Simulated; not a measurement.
# CsSnI3: convergence and level of theory in optics

Settings are changed, step by step, from a base run on CsSnI3. The cell comes from an older database entry, whose edges can differ from later determinations, mostly by under a per cent.

Program: an electronic-structure code. Level of theory: DFT, PBE, plane-wave PAW, default files, scalar-relativistic, independent-particle optical response without local fields. Results are calculated unless marked as measured.

The database entry behind the starting cell lists a temperature of 500 K, so it need not match the best structure at ambient conditions.

## Step 1: The structure

It takes space group Pm-3m (No. 221, cubic). The conventional cell has a = 6.206 Å, b = 6.206 Å, c = 6.206 Å, α = 90.00°, β = 90.00°, γ = 90.00°. Nearest to Cs lie 12 I at 4.39 Å. I has 2 Sn at 3.10 Å and 4 Cs at 4.39 Å nearest. Sn has 6 I at 3.10 Å nearest. Farther neighbours and most contacts between anions are not listed.

## Step 2: Spectrum

The spectrum is a sum over vertical transitions between filled and empty bands at the fixed density, so many empty bands are needed.

File input.yaml:

```yaml
crystal:
  lattice:
    - [6.2057, 0.0, 0.0]
    - [0.0, 6.2057, 0.0]
    - [0.0, 0.0, 6.2057]
  atoms:
    - { symbol: Cs, position: [0.0, 0.0, 0.0] }
    - { symbol: I, position: [0.5, 0.5, 0.0] }
    - { symbol: I, position: [0.5, 0.0, 0.5] }
    - { symbol: I, position: [0.0, 0.5, 0.5] }
    - { symbol: Sn, position: [0.5, 0.5, 0.5] }
kpoints:
  mp_grid: { grid: [4, 4, 4] }
scf:
  occupations: { method: fixed }
hamiltonian:
  xc: pbe
  pseudopotentials: { kind: paw }
output:
  optics:
    e_range: [0, 22]
    de: 0.05
    sigma: 0.15
    nscf_kmesh: { grid: [6, 6, 6] }
    bands: { spectra_wanted_up_to: 22 }
```

Launch:

```
$ dft run input.yaml --threads 4 --pin off --max-ram 8192MiB --backend cpu --events-out ev --progress --plain --runs-dir out
```

Numbers of over 12 decimals in the logs are rounded to 6 here.

The log of the run:

```text
[...]
Crystal: 5 atoms, lattice volume = 238.986 Å³
Basis set: ecut = 420 eV, 4697 PW (Γ)
Bands: 45, of which v1, the nominal top of the filled ones, is band 37 counted from 1 (36 counted from 0)
[...]
Space group: Pm-3m (ITA 221), of the structure as read, at distance tolerance 6.2e-5 Å
k-points: 10 of 64
[...]
preconditioner: auto → Resta (q_TF=auto, 2.244 Å⁻¹)  ε∞=3.0  [insulator: Δε(μ)=0.313 eV  Ē_g=9.688 eV  n_scr=32 (ndim 8)  ℏωp=13.6 eV  f_vac=0.147  ε∞_Penn≈3.0]
[...]
SCF 1 converged in 9 iterations: F = -34238.399599 eV  dr2 = 3.86e-12
[...]
SCF converged after 9 iterations
Free energy (F): -34238.399599 eV
[...]
Fermi energy:    5.314252 eV
[...]
(head of the table of spectra)
# eps_inf(xx yy zz) = 10.036306 10.036306 10.036306
# eps_inf_bands = all
# eps_inf_summed_bands(xx yy zz) = 10.008170 10.008170 10.008170
# eps_inf_completed(xx yy zz) = 10.036306 10.036306 10.036306
# k_sum = mesh_cells
# eps2_relative_error = 0.0038
# eps_inf_relative_error = 0.0037
# f_sum_n_eff(xx yy zz) = 58.617840 58.617840 58.617840 of n_electrons = 74.000000
# f_sum_n_eff_momentum_only(xx yy zz) = 33.693132 33.693132 33.693132
# n_bands = 151
# n_bands_set_by = photon_energy
# valid_up_to_ev = 27.262526
# evaluated_top_ev = 75.300000
# all_electron_strengths = true
# band_completion = completed
# lanczos_steps = 6
# wanted_up_to_ev = 22.000000
# change_inside_cells = 0.0002 (estimated)
```

The job ended after 25 s (4 threads of AMD EPYC 9R45, shared host; peak memory 2.6 GiB).

This step gave:

- electronic dielectric constant ε∞, mean over x, y and z (by symmetry where fewer were run): 10.04
- absorption onset, first axis (α over 10⁴ cm⁻¹, or the direct gap if that lies higher): 0.4510 eV
- main peak of Im epsilon, first axis: 2.487 eV
- centre of weight of the strongest loss peak in the window: 17.44 eV
- photocurrent from vertical transitions in a film 500 nm thick on a perfect mirror (two passes), AM1.5G, no front reflection, all carriers collected: 65.93 mA/cm²
- least direct gap on the mesh: 0.3067 eV
- bands summed: 151
- spectra valid up to: 27.26 eV
- program's estimate of the k-sum error in Im epsilon: 0.38 %
- electrons in the f-sum: 58.62

The Im ε, any direction has structure finer than the step of the table below, so its rows give means over 0.5 eV, whole bins alone (the curve runs from 0 to 22 eV). Peaks (eV: height): 2.50: 8.37, 6.10: 5.81, 8.20: 4.32, 13.35: 2.30.

Table of Im ε, any direction by photon energy; means over each step:

| photon energy (eV) | Im ε, any direction |
| --- | --- |
| 0.5 | 1.52 |
| 1.0 | 3.24 |
| 1.5 | 6.62 |
| 2.0 | 7.62 |
| 2.5 | 7.86 |
| 3.0 | 5.04 |
| 3.5 | 4.37 |
| 4.0 | 2.62 |
| 4.5 | 2.09 |
| 5.0 | 2.24 |
| 5.5 | 2.80 |
| 6.0 | 5.34 |
| 6.5 | 4.86 |
| 7.0 | 3.11 |
| 7.5 | 2.91 |
| 8.0 | 3.67 |
| 8.5 | 3.54 |
| 9.0 | 2.55 |
| 9.5 | 1.75 |
| 10.0 | 1.66 |
| 10.5 | 1.43 |
| 11.0 | 1.08 |
| 11.5 | 1.20 |
| 12.0 | 0.958 |
| 12.5 | 1.31 |
| 13.0 | 1.69 |
| 13.5 | 2.04 |
| 14.0 | 1.78 |
| 14.5 | 1.33 |
| 15.0 | 0.998 |
| 15.5 | 0.852 |
| 16.0 | 0.600 |
| 16.5 | 0.481 |
| 17.0 | 0.427 |
| 17.5 | 0.376 |
| 18.0 | 0.325 |
| 18.5 | 0.335 |
| 19.0 | 0.354 |
| 19.5 | 0.299 |
| 20.0 | 0.235 |
| 20.5 | 0.207 |
| 21.0 | 0.195 |
| 21.5 | 0.188 |

## Step 3: Sum at the mesh points, 5×5×5

Without k·p interpolation the sum runs over the mesh points alone, as most programs do it; it is cheaper and noisier.

input.yaml: that of step 2 with these lines changed.

```diff
@@ -23,3 +23,4 @@
     sigma: 0.15
-    nscf_kmesh: { grid: [6, 6, 6] }
+    nscf_kmesh: { grid: [5, 5, 5] }
+    kdotp_interpolation: "off"
     bands: { spectra_wanted_up_to: 22 }
```

The log of the run:

```text
[...]
Crystal: 5 atoms, lattice volume = 238.986 Å³
Basis set: ecut = 420 eV, 4697 PW (Γ)
Bands: 45, of which v1, the nominal top of the filled ones, is band 37 counted from 1 (36 counted from 0)
[...]
k-points: 10 of 64
[...]
SCF 1 converged in 9 iterations: F = -34238.399599 eV  dr2 = 3.86e-12
[...]
SCF converged after 9 iterations
Free energy (F): -34238.399599 eV
[...]
Fermi energy:    5.314252 eV
[...]
(head of the table of spectra)
# eps_inf(xx yy zz) = 6.050318 6.050318 6.050318
# eps_inf_bands = all
# eps_inf_summed_bands(xx yy zz) = 6.020453 6.020453 6.020453
# eps_inf_completed(xx yy zz) = 6.050318 6.050318 6.050318
# k_sum = mesh_points (output.optics.kdotp_interpolation: off)
# eps_inf_relative_error = 0.8125
# f_sum_n_eff(xx yy zz) = 56.475336 56.475336 56.475336 of n_electrons = 74.000000
# f_sum_n_eff_momentum_only(xx yy zz) = 32.651665 32.651665 32.651665
# n_bands = 148
# n_bands_set_by = photon_energy
# valid_up_to_ev = 28.108092
# evaluated_top_ev = 74.900000
# all_electron_strengths = true
# band_completion = completed
# lanczos_steps = 6
# wanted_up_to_ev = 22.000000
```

Wall time 5.2 s (4 threads); peak memory 0.94 GiB; 18 s of CPU time.

Read-outs, printed or worked out from the files:

| Item | Value |
| --- | --- |
| electronic dielectric constant ε∞, mean over x, y and z (by symmetry where fewer were run) | 6.050 |
| centre of weight of the strongest loss peak in the window | 17.17 eV |
| least direct gap on the mesh | 1.744 eV |
| bands summed | 148 |
| spectra valid up to | 28.11 eV |
| electrons in the f-sum | 56.48 |

The sum runs over mesh points 0.20 Å⁻¹ apart with no interpolation, so peaks are partly noise of the mesh and static values carry its error.

The Im ε has structure finer than the step of the table below, so its rows give means over 0.5 eV, whole bins alone (the curve runs from 0 to 22 eV). Peaks (eV: height): base run 2.50: 8.37, 6.10: 5.81, 8.20: 4.32, 13.35: 2.30; sum at the mesh points, 5×5×5 1.75: 2.87, 2.35: 9.34, 3.05: 13.8, 3.70: 5.28, 5.15: 4.24, 6.25: 6.05, 8.25: 5.07.

The runs together. Im ε against photon energy; means over each step:

| photon energy (eV) | base run | sum at the mesh points, 5×5×5 |
| --- | --- | --- |
| 0.5 | 1.52 | 0 |
| 1.0 | 3.24 | 0 |
| 1.5 | 6.62 | 0.798 |
| 2.0 | 7.62 | 2.24 |
| 2.5 | 7.86 | 6.10 |
| 3.0 | 5.04 | 9.07 |
| 3.5 | 4.37 | 3.72 |
| 4.0 | 2.62 | 3.38 |
| 4.5 | 2.09 | 1.03 |
| 5.0 | 2.24 | 2.86 |
| 5.5 | 2.80 | 2.58 |
| 6.0 | 5.34 | 5.03 |
| 6.5 | 4.86 | 4.92 |
| 7.0 | 3.11 | 3.18 |
| 7.5 | 2.91 | 3.12 |
| 8.0 | 3.67 | 3.59 |
| 8.5 | 3.54 | 3.31 |
| 9.0 | 2.55 | 2.79 |
| 9.5 | 1.75 | 1.69 |
| 10.0 | 1.66 | 1.68 |
| 10.5 | 1.43 | 1.41 |
| 11.0 | 1.08 | 1.05 |
| 11.5 | 1.20 | 1.20 |
| 12.0 | 0.958 | 0.913 |
| 12.5 | 1.31 | 1.43 |
| 13.0 | 1.69 | 1.69 |
| 13.5 | 2.04 | 1.97 |
| 14.0 | 1.78 | 1.75 |
| 14.5 | 1.33 | 1.35 |
| 15.0 | 0.998 | 1.08 |
| 15.5 | 0.852 | 0.750 |
| 16.0 | 0.600 | 0.615 |
| 16.5 | 0.481 | 0.497 |
| 17.0 | 0.427 | 0.451 |
| 17.5 | 0.376 | 0.366 |
| 18.0 | 0.325 | 0.276 |
| 18.5 | 0.335 | 0.370 |
| 19.0 | 0.354 | 0.340 |
| 19.5 | 0.299 | 0.291 |
| 20.0 | 0.235 | 0.264 |
| 20.5 | 0.207 | 0.205 |
| 21.0 | 0.195 | 0.195 |
| 21.5 | 0.188 | 0.191 |

ε∞ goes from 10.0 to 6.05, the least direct gap goes from 0.307 to 1.74 eV and the centre of weight of the strongest loss peak goes from 17.4 to 17.2 eV, in 21 % of the base run's time.

## Step 4: Norm-conserving files

Norm-conserving potentials need a higher cutoff and treat the core region otherwise than PAW, so they check the potentials.

This step: DFT, PBE, plane waves, norm-conserving files, scalar-relativistic, independent-particle optical response without local fields.

input.yaml: that of step 3 with these lines changed.

```diff
@@ -17,3 +17,3 @@
   xc: pbe
-  pseudopotentials: { kind: paw }
+  pseudopotentials: { kind: nc }
 output:
@@ -23,4 +23,3 @@
     sigma: 0.15
-    nscf_kmesh: { grid: [5, 5, 5] }
-    kdotp_interpolation: "off"
+    nscf_kmesh: { grid: [6, 6, 6] }
     bands: { spectra_wanted_up_to: 22 }
```

The log of the run:

```text
[...]
Crystal: 5 atoms, lattice volume = 238.986 Å³
Basis set: ecut = 979.609905 eV, 16663 PW (Γ)
Bands: 27, of which v1, the nominal top of the filled ones, is band 22 counted from 1 (21 counted from 0)
[...]
k-points: 10 of 64
[...]
SCF 1 converged in 8 iterations: F = -3904.145119 eV  dr2 = 1.18e-8
[...]
SCF converged after 8 iterations
Free energy (F): -3904.145119 eV
[...]
Fermi energy:    4.331515 eV
[...]
(head of the table of spectra)
# eps_inf(xx yy zz) = 10.029913 10.029913 10.029913
# eps_inf_bands = all
# eps_inf_summed_bands(xx yy zz) = 10.014182 10.014182 10.014182
# eps_inf_completed(xx yy zz) = 10.029913 10.029913 10.029913
# k_sum = mesh_cells
# eps2_relative_error = 0.0039
# eps_inf_relative_error = 0.0037
# f_sum_n_eff(xx yy zz) = 42.017797 42.017797 42.017797 of n_electrons = 44.000000
# f_sum_n_eff_momentum_only(xx yy zz) = 36.380116 36.380116 36.380116
# n_bands = 137
# n_bands_set_by = photon_energy
# valid_up_to_ev = 28.018023
# evaluated_top_ev = 52.400000
# band_completion = completed
# lanczos_steps = 9
# wanted_up_to_ev = 22.000000
# change_inside_cells = 0.0001 (estimated)
```

Wall time 42 s (4 threads); peak memory 3.1 GiB.

Numbers from this step:

| Quantity | Value |
| --- | --- |
| electronic dielectric constant ε∞, mean over x, y and z (by symmetry where fewer were run) | 10.03 |
| absorption onset, first axis (α over 10⁴ cm⁻¹, or the direct gap if that lies higher) | 0.4516 eV |
| main peak of Im epsilon, first axis | 2.489 eV |
| centre of weight of the strongest loss peak in the window | 17.84 eV |
| photocurrent from vertical transitions in a film 500 nm thick on a perfect mirror (two passes), AM1.5G, no front reflection, all carriers collected | 65.92 mA/cm² |
| least direct gap on the mesh | 0.3075 eV |
| bands summed | 137 |
| spectra valid up to | 28.02 eV |
| program's estimate of the k-sum error in Im epsilon | 0.39 % |
| electrons in the f-sum | 42.02 |

The Im ε has structure finer than the step of the table below, so its rows give means over 0.5 eV, whole bins alone (the curve runs from 0 to 22 eV). Peaks (eV: height): base run 2.50: 8.37, 6.10: 5.81, 8.20: 4.32, 13.35: 2.30; norm-conserving files 2.50: 8.37, 6.10: 5.85, 8.20: 4.38, 13.40: 2.36.

The runs together. The Im ε by photon energy; means over each step:

| photon energy (eV) | base run | norm-conserving files |
| --- | --- | --- |
| 0.5 | 1.52 | 1.51 |
| 1.0 | 3.24 | 3.23 |
| 1.5 | 6.62 | 6.60 |
| 2.0 | 7.62 | 7.61 |
| 2.5 | 7.86 | 7.87 |
| 3.0 | 5.04 | 5.05 |
| 3.5 | 4.37 | 4.40 |
| 4.0 | 2.62 | 2.64 |
| 4.5 | 2.09 | 2.11 |
| 5.0 | 2.24 | 2.26 |
| 5.5 | 2.80 | 2.82 |
| 6.0 | 5.34 | 5.37 |
| 6.5 | 4.86 | 4.90 |
| 7.0 | 3.11 | 3.15 |
| 7.5 | 2.91 | 2.95 |
| 8.0 | 3.67 | 3.72 |
| 8.5 | 3.54 | 3.60 |
| 9.0 | 2.55 | 2.60 |
| 9.5 | 1.75 | 1.79 |
| 10.0 | 1.66 | 1.70 |
| 10.5 | 1.43 | 1.47 |
| 11.0 | 1.08 | 1.11 |
| 11.5 | 1.20 | 1.24 |
| 12.0 | 0.958 | 0.985 |
| 12.5 | 1.31 | 1.33 |
| 13.0 | 1.69 | 1.73 |
| 13.5 | 2.04 | 2.10 |
| 14.0 | 1.78 | 1.83 |
| 14.5 | 1.33 | 1.39 |
| 15.0 | 0.998 | 1.03 |
| 15.5 | 0.852 | 0.899 |
| 16.0 | 0.600 | 0.631 |
| 16.5 | 0.481 | 0.509 |
| 17.0 | 0.427 | 0.451 |
| 17.5 | 0.376 | 0.398 |
| 18.0 | 0.325 | 0.344 |
| 18.5 | 0.335 | 0.354 |
| 19.0 | 0.354 | 0.374 |
| 19.5 | 0.299 | 0.317 |
| 20.0 | 0.235 | 0.249 |
| 20.5 | 0.207 | 0.220 |
| 21.0 | 0.195 | 0.208 |
| 21.5 | 0.188 | 0.200 |

ε∞ stays at 10.0, the least direct gap stays at 0.307 eV, the onset hardly moves (0.4510 to 0.4516 eV) and the main peak stays at 2.49 eV, at 1.7 times the base run's time.

## Step 5: All-electron LAPW

The same functional with all electrons and no frozen core.

This step: DFT, PBE, all-electron LAPW, scalar-relativistic, independent-particle optical response without local fields.

input.yaml: that of step 4 with these lines changed.

```diff
@@ -17,3 +17,3 @@
   xc: pbe
-  pseudopotentials: { kind: nc }
+  pseudopotentials: { kind: all_electron, lapw: {} }
 output:
```

The log of the run:

```text
[...]
Crystal: 5 atoms, lattice volume = 238.986 Å³
Basis set: ecut = 222.933115 eV, 1839 PW (Γ), exchange–correlation at level 2
Bands: 75, of which v1, the nominal top of the filled ones, is band 62 counted from 1 (61 counted from 0)
[...]
k-points: 10 of 64
[...]
SCF 1 converged in 12 iterations: F = -960905.340137 eV  dr2 = 6.47e-12
[...]
SCF converged after 12 iterations
Free energy (F): -960905.340137 eV
[...]
Fermi energy:    6.986045 eV
[...]
(head of the table of spectra)
# eps_inf(xx yy zz) = 34.126110 34.126110 34.126110
# eps_inf_bands = summed_not_served
# eps_inf_summed_bands(xx yy zz) = 34.126110 34.126110 34.126110
# eps_inf_error_estimate = unknown
# f_sum_n_eff(xx yy zz) = 71.110270 71.110270 71.110270 of n_electrons = 124.000000
# n_bands = 181
# n_bands_set_by = photon_energy
# valid_up_to_ev = 28.972528
# evaluated_top_ev = 246.500000
```

The job ended after 25 s (4 threads; peak memory 1.6 GiB; 98 s of CPU time).

Read-outs, printed or worked out from the files:

| Quantity | Value |
| --- | --- |
| electronic dielectric constant ε∞, mean over x, y and z (by symmetry where fewer were run) | 34.13 |
| centre of weight of the strongest loss peak in the window | 17.57 eV |
| least direct gap on the mesh | 0.3045 eV |
| bands summed | 181 |
| spectra valid up to | 28.97 eV |
| electrons in the f-sum | 71.11 |

The sum runs over mesh points 0.17 Å⁻¹ apart with no interpolation, so peaks are partly noise of the mesh and static values carry its error.

The Im ε has structure finer than the step of the table below, so its rows give means over 1 eV, whole bins alone (the curve runs from 0 to 22 eV). Peaks (eV: height): base run 2.5: 8.37, 6.1: 5.81, 8.2: 4.32, 13.3: 2.30; all-electron LAPW 0.3: 33.2, 1.0: 15.4, 1.5: 15.6, 2.0: 17.3, 2.5: 10.5, 6.1: 6.25.

The runs together. Im ε against photon energy; means over each step:

| photon energy (eV) | base run | all-electron LAPW |
| --- | --- | --- |
| 1 | 3.52 | 7.31 |
| 2 | 7.77 | 10.1 |
| 3 | 5.65 | 4.42 |
| 4 | 2.78 | 3.04 |
| 5 | 2.21 | 2.33 |
| 6 | 4.85 | 4.72 |
| 7 | 3.39 | 3.32 |
| 8 | 3.51 | 3.58 |
| 9 | 2.54 | 2.56 |
| 10 | 1.62 | 1.61 |
| 11 | 1.19 | 1.20 |
| 12 | 1.05 | 1.05 |
| 13 | 1.78 | 1.79 |
| 14 | 1.73 | 1.70 |
| 15 | 1.03 | 1.04 |
| 16 | 0.608 | 0.618 |
| 17 | 0.423 | 0.419 |
| 18 | 0.337 | 0.347 |
| 19 | 0.338 | 0.323 |
| 20 | 0.245 | 0.242 |
| 21 | 0.193 | 0.202 |

ε∞ goes from 10.0 to 34.1, the least direct gap goes from 0.307 to 0.304 eV and the centre of weight of the strongest loss peak goes from 17.4 to 17.6 eV, at about the same cost. This run lacks the estimate for the higher bands; the summed bands alone gave 10.0 in the other. Part of this change is the error of a sum at mesh points without interpolation, not the method.

## Step 6: Runs side by side

Times are for 4 threads of AMD EPYC 9R45, shared host. Results by setting:

| no. | run | electronic dielectric constant ε∞, mean over x, y and z (by symmetry where fewer were run) | least direct gap on the mesh (eV) | centre of weight of the strongest loss peak in the window (eV) | time | memory (GiB) |
| --- | --- | --- | --- | --- | --- | --- |
| 1 | spectrum | 10.04 | 0.3067 | 17.44 | 25 s | 2.6 |
| 2 | sum at the mesh points, 5×5×5 (k not converged) | 6.050 | 1.744 | 17.17 | 5.2 s | 0.94 |
| 3 | norm-conserving files | 10.03 | 0.3075 | 17.84 | 42 s | 3.1 |
| 4 | all-electron LAPW (k not converged) | 34.13 | 0.3045 | 17.57 | 25 s | 1.6 |

## Step 7: Summary of results

| Quantity | Value |
| --- | --- |
| electronic dielectric constant ε∞, mean over x, y and z (by symmetry where fewer were run) (independent particles) | 10.0 |
| absorption onset, first axis (α over 10⁴ cm⁻¹, or the direct gap if that lies higher) | 0.451 eV |
| main peak of Im epsilon, first axis | 2.49 eV |
| centre of weight of the strongest loss peak in the window, first axis | 17.4 eV |
| photocurrent from vertical transitions in a film 500 nm thick on a perfect mirror (two passes), AM1.5G, no front reflection, all carriers collected | 65.9 mA/cm² |

In words: ε∞ moves most in “all-electron LAPW” (+241 %, partly through the sum over k) and “sum at the mesh points, 5×5×5” (-40 %). It changes by under 1 % in “norm-conserving files”. The absorption coefficient passes 10⁴ cm⁻¹ at 0.45 eV, in the infrared, so it absorbs across the visible. Across the runs of step 6 the electronic dielectric constant ε∞, mean over x, y and z (by symmetry where fewer were run) runs from 6.05 (sum at the mesh points, 5×5×5 (k not converged)) to 34.1 (all-electron LAPW (k not converged)), while the wall time spans a factor of 8.2. Excitons and phonon-assisted transitions are missing, and so are local fields; PBE gaps are as a rule too small, which pulls the onset down and ε∞ up. In the base run ε includes the program's bounded estimate of what the bands above those summed add. Spin-orbit coupling is left out although heavy atoms are present.

[Logs are printed without paths, hosts, clocks, repeated set-up lines and the standing remarks that a program may print on its own settings, such as how far it seeks lower states.]

[Hosts, paths, dates, database ids (printed as entryN), source tags and the programs' standing remarks are cut or masked in the printed files.]
